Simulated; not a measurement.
## BiTeI (P3m1): phonons and vibrational spectra

Wanted: phonon frequencies of BiTeI (P3m1) and what follows from them.

Main program and level: unnamed code; DFT PBEsol, scalar-relativistic, plane waves, PAW.

**What experiment says.**

For BiTeI, layered trigonal BiTeI (undoped BiTeI, literature reference), “Enhanced Thermoelectric Performance in Cu-Intercalated BiTeI by Compensation Weakening Induced Mobility Improvement” (2015, pmc:4585808) quotes earlier work: lattice constant a (a = b, hexagonal cell) 4.3392 Å [literature value used as input for the cell refinement; measurement temperature not given]; lattice constant c (c, hexagonal cell) 6.854 Å [literature value used as input for the cell refinement; measurement temperature not given].

“Temperature dependent infrared spectroscopy of the Rashba spin-splitting semiconductor BiTeI” (2012, arxiv:1209.1656) reports for BiTeI, trigonal polar layered, by infrared reflectance, Kramers-Kronig (single crystal, n-type about 5e19 cm-3): band gap (onset of interband transitions in optical conductivity (n-type …) 0.38 eV [absorption edge onset in n-type crystal with Fermi level in conduction band; may differ …].

“Infrared and Raman spectroscopy measurements of a transition in the crystal structure and a closing of the energy gap of BiTeI under pressure” (2013, arxiv:1305.5485) reports for BiTeI, trigonal layered ambient-pressure phase, by polarised Raman spectroscopy (floating-zone single crystal): Raman mode (A1(1)) 94 cm⁻¹; Raman mode 102 cm⁻¹ [one of two E modes expected by symmetry; the other is not reported here]; Raman mode (A1(2)) 150 cm⁻¹.

Most raw output is cut from this account.

**1. Set-up**

The structure is trigonal, space group P3m1 (No. 156). Conventional cell: a = 4.396 Å, b = 4.396 Å, c = 7.223 Å, α = 90.00°, β = 90.00°, γ = 120.00°. Bi has 3 Te at 3.05 Å and 3 I at 3.29 Å nearest. Nearest to Te lie 3 Bi at 3.05 Å. I has 3 Bi at 3.29 Å nearest. Farther neighbours and most contacts between anions are not listed.

**2. Relaxation**

Harmonic phonons are second derivatives at a point where the forces vanish, and they are wanted at zero stress, so atoms and cell are relaxed first.

Input file input.yaml:

```yaml
crystal:
  lattice:
    - [4.3956872641, 0.0, 0.0]
    - [-2.1978436321, 3.8067768378, 0.0]
    - [0.0, 0.0, 7.22271835]
  atoms:
    - { symbol: Bi, position: [0.0, 0.0, 0.92133509] }
    - { symbol: Te, position: [0.66666667, 0.33333333, 0.68687904] }
    - { symbol: I, position: [0.33333333, 0.66666667, 0.21108586] }
kpoints:
  mp_grid: { grid: [9, 9, 4] }
hamiltonian:
  xc: pbesol
scf:
  occupations: { method: gaussian, width: 0.02 }
output:
  forces: true
  stress: true
  eigenvalues: true
relax:
  adjacent_minimum: "off"
  f_tol: 0.005
  max_steps: 80
  cell: { stress_tol: 0.05 }
```

The run is started by

```
> dft run input.yaml --threads 8 --pin off --max-ram 14336MiB --backend cpu --events-out ev --progress --plain --runs-dir out
```

Elapsed: 28 s, on 8 threads of Arm Neoverse N1, shared host; peak memory 0.6 GiB; 3.4 min of CPU time.

Relaxation path:

```csv
step,energy less that of the first step (eV),largest force component (eV/Å),pressure (GPa),volume (Å³)
1,0.0000,0.1408,-1.21,120.86
2,-0.0228,0.0589,-0.02,114.69
3,-0.0262,0.0477,0.05,112.71
4,-0.0283,0.0232,0.16,111.46
5,-0.0286,0.0022,0.00,111.99
6*,-0.0273,0.0024,0.00,111.99
```

Relaxation steps marked * repeat the geometry before them on a plane-wave basis chosen anew for their cell, so energy and pressure can jump there.

The run keeps the 6 symmetry operations that it works with, so distortions that break them were not tested.

```csv
"conventional cell, symmetrised",before,after,change
a (Å),4.396,4.336,-1.4 %
b (Å),4.396,4.336,-1.4 %
c (Å),7.223,6.880,-4.7 %
volume (Å³/atom),40.29,37.33,-7.3 %
```

The atoms that moved most (Å, as changes of fractional coordinates times the final cell):

```csv
atom,dx,dy,dz,length
Te2,0.000,0.000,-0.090,0.090
I3,0.000,0.000,0.089,0.089
```

The relaxed structure:

```cif
data_structure
_symmetry_space_group_name_H-M 'P 1'
_symmetry_Int_Tables_number 1
_cell_length_a 4.3355
_cell_length_b 4.3355
_cell_length_c 6.8798
_cell_angle_alpha 90.000
_cell_angle_beta 90.000
_cell_angle_gamma 120.000
_cell_volume 111.99
loop_
_atom_site_label
_atom_site_type_symbol
_atom_site_fract_x
_atom_site_fract_y
_atom_site_fract_z
_atom_site_occupancy
Bi1 Bi 0.00000 0.00000 0.92155 1
Te2 Te 0.66667 0.33333 0.67376 1
I3 I 0.33333 0.66667 0.22399 1
```

This step gave:

```
pressure           : 0.003097 GPa
gap on the k-mesh  : 1.152 eV
volume per atom    : 37.33 Å³
direct gap on mesh : 1.152 eV
```

In this step the volume went from 40.29 to 37.33 Å³/atom.

**3. Tight relaxation**

Phonons need a cell at rest on their own settings, so the relaxation is repeated with tight tolerances on forces and stress, using the mesh and the filling of the phonon run that follows.

input.yaml, the sections that differ from step 2:

```yaml
crystal:
  lattice:
    - [4.3355272458, 0.0, 0.0]
    - [-2.1677636229, 3.7546767337, 0.0]
    - [0.0, 0.0, 6.8797593585]
  atoms:
    - { symbol: Bi, position: [0.0, 0.0, 0.9215497747] }
    - { symbol: Te, position: [0.6666666667, 0.3333333333, 0.6737600272] }
    - { symbol: I, position: [0.3333333333, 0.6666666667, 0.2239901881] }
scf:
  occupations: { method: fixed }
relax:
  adjacent_minimum: "off"
  f_tol: 0.001
  max_steps: 60
  cell: { stress_tol: 0.01 }
# kpoints, hamiltonian, output: as in step 2
```

Run time: 13 s. Hardware: 8 threads; peak memory 0.58 GiB.

Little changed from the start: no atom moved by 0.005 Å and no cell edge by 0.1 %.

Numbers from this step:

| Item | Value |
| --- | --- |
| pressure | -0.002677 GPa |
| gap on the k-mesh | 1.151 eV |
| volume per atom | 37.34 Å³ |
| direct gap on mesh | 1.151 eV |

The largest force component left is 0.75 meV/Å and the pressure is -0.003 GPa, within the tolerances set. The cell now holds 37.34 Å³/atom.

**4. Modes at Γ**

The zone centre is the only wavevector solved here; it holds the modes that light can see, as far as symmetry allows. No field response is asked.

input.yaml, the sections that differ from step 3:

```yaml
crystal:
  lattice:
    - [4.3363372287, 0.0, 0.0]
    - [-2.1681686143, 3.7553781994, 0.0]
    - [0.0, 0.0, 6.8783256503]
  atoms:
    - { symbol: Bi, position: [0.0, 0.0, 0.9215843745] }
    - { symbol: Te, position: [0.6666666667, 0.3333333333, 0.6737598794] }
    - { symbol: I, position: [0.3333333333, 0.6666666667, 0.2239557361] }
output:
  eigenvalues: true
phonons:
  method: dfpt
# kpoints, hamiltonian, scf: as in step 3
# relax: removed
```

Elapsed: 53 s, on 8 threads; peak memory 1.4 GiB; 6.4 min of CPU time.

Numbers from this step:

```yaml
sum_rule_residual_before_enforcement: 1.04e-4 eV/Å²
point_group: 3m
highest_optical_mode_at_the_zone_centre_no_lo_to_term: 150.2 cm⁻¹
lowest_optical_zone_centre_mode: 64.14 cm⁻¹
```

Without the LO-TO term. Patterns of degenerate modes are one choice out of their space. The modes at Γ (shares of kinetic energy by element, %):

```csv
mode,frequency (cm⁻¹),symmetry,Bi %,Te %,I %
1,0.0,acoustic,45,28,27
2,0.0,acoustic,45,28,27
3,0.0,acoustic,45,28,27
4,64.1,E,32,1,67
5,64.1,E,32,1,67
6,95.8,A1,8,22,70
7,107.9,E,23,72,5
8,107.9,E,23,72,5
9,150.2,A1,47,51,3
```

Displacements in mode 5 (64.1 cm⁻¹), the largest set to 1:
```
Bi1  0.00 -0.53  0.00
Te2  0.00 -0.12  0.00
I3   0.00  1.00  0.00
```

Displacements in mode 9 (150.2 cm⁻¹), the largest set to 1:
```
Bi1  0.00  0.00 -0.75
Te2  0.00  0.00  1.00
I3   0.00  0.00  0.23
```

Before it was imposed, the acoustic sum rule was missed by 1.0e-4 eV/Å². Small misses are needed for a sound result but don't prove that mesh and cutoff are converged. The lowest optical mode is real, 64.1 cm⁻¹.

**5. Outcome**

```
space group after relaxation (within 0.01 Å)            : P3m1
volume per atom                                         : 37.3 Å³
gap on the k-mesh                                       : 1.15 eV
highest optical mode at the zone centre (no LO-TO term) : 150 cm⁻¹
lowest optical zone-centre mode                         : 64.1 cm⁻¹
imaginary modes at Γ (the only wavevector solved)       : none
```

**Reading.** The structure is stable against zone-centre distortions, since no mode there is imaginary; other wavevectors were not solved, so zone-boundary instabilities are untested. Without the field, the optical modes at Γ span 64 to 150 cm⁻¹. No dispersion was computed. Spin-orbit coupling is left out, which can matter for the heavy elements here. These are harmonic frequencies at zero temperature: anharmonic shifts, linewidths and thermal expansion are left out.

Computed beside measured:

| quantity | measured | PBEsol, PAW |
| --- | --- | --- |
| lattice constant a (Å) | 4.3392 | 4.336 (-0.1 %) |
| lattice constant c (Å) | 6.854 | 6.878 (+0.4 %) |
| band gap (least gap) (eV) | 0.38 | 1.15 (+0.77 eV) |
| Raman mode, A1(1) (cm⁻¹) | 94 | 96 (+1.9 %) |
| Raman mode, E (cm⁻¹) | 102 | 108 (+5.8 %) |
| Raman mode, A1(2) (cm⁻¹) | 150 | 150 (+0.1 %) |

Measured values from pmc:4585808 (2015), arxiv:1209.1656 (2012) and arxiv:1305.5485 (2013).

How well it matches: Measured modes were matched to the nearest mode of that symmetry; at PBEsol, PAW, 3 of them have a partner, and the computed frequencies miss them by 2.6 % on average (mean signed +2.6 %), which is good agreement. The lattice constant a is off by -0.1 %: good agreement. The lattice constant c is off by +0.4 %: good agreement. The band gap is off by +0.77 eV. An optical gap can lie under the band gap by the exciton's binding. Spin-orbit coupling, left out here, can change the gap with such heavy elements. Zero-point and thermal motion shift the measured gap. The grades are ours: good and fair within 0.7 and 1.5 % for the lattice constant a, 0.8 and 2 % for the lattice constant c and 3 and 7 % for the Raman mode. For lattice constants and Raman mode the calculation has a static lattice, without zero-point motion or thermal expansion.

[Logs are printed without paths, hosts, clocks, repeated set-up lines and the standing remarks that a program may print on its own settings, such as how far it seeks lower states.]

[Hosts, paths, dates, database ids (printed as entryN), source tags and the programs' standing remarks are cut or masked in the printed files.]
